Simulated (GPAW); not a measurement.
### Work function of a 9-layer slab of Al(110) at several levels

The cell holds 9 atoms: 9 Al. Cell: a = 4.050 Å, b = 2.864 Å, c = 27.455 Å, α = 90.0°, β = 90.0°, γ = 90.0°. Vacuum lies along c.

```
Al
1.0
     4.05000    0.00000    0.00000
     0.00000    2.86378    0.00000
     0.00000    0.00000   27.45513
Al
9
Cartesian
  0.0000 0.0000 8.0000
  2.0250 1.4319 9.4319
  0.0000 0.0000 10.8638
  2.0250 1.4319 12.2957
  0.0000 0.0000 13.7334
  2.0250 1.4319 15.2050
  0.0000 0.0000 16.5973
  2.0250 1.4319 18.0654
  0.0000 0.0000 19.4023
```

- method: GPAW, PAW setups; slab in vacuum (and 2 further levels or steps)
- program: GPAW 26.7.0
- settings of one run: mode pw, cutoff 400 eV, PBE, k mesh (8, 11), fermi-dirac smearing, smearing width 0.1 eV, nbands 200, dipole on, probe 5.8 Å
- cost: 8 runs, 1.8 h in all on 1 thread of Intel Xeon at 2.50GHz (Skylake/Cascade Lake), shared host (the runs of this entry)
- notes: The in-plane lattice was kept as typed, which isn’t the functional’s own and leaves some strain; spin-orbit coupling and temperature are left out.
- work function, both faces: 4.15 eV
- dipole along the normal: 1.6e-4 e Å

With plane waves and PBE the work function is 4.15 eV on the upper face and 4.15 eV on the lower. The measured value for this face is 4.23 eV (as compiled in "Properties of real metallic surfaces: Effects of density functional semilocality and van der Waals nonlocality", 2017, arxiv:1702.08515); the relaxed upper face lies 0.079 eV under it with PBE, and optPBE-vdW comes nearest (4.30 eV). Measured work functions scatter by a tenth of an eV or more between methods.

[Logs are printed without paths, hosts, clocks, repeated set-up lines and the standing remarks that a program may print on its own settings, such as how far it seeks lower states.]

[Hosts, paths, dates, database ids (printed as entryN), source tags and the programs' standing remarks are cut or masked in the printed files.]
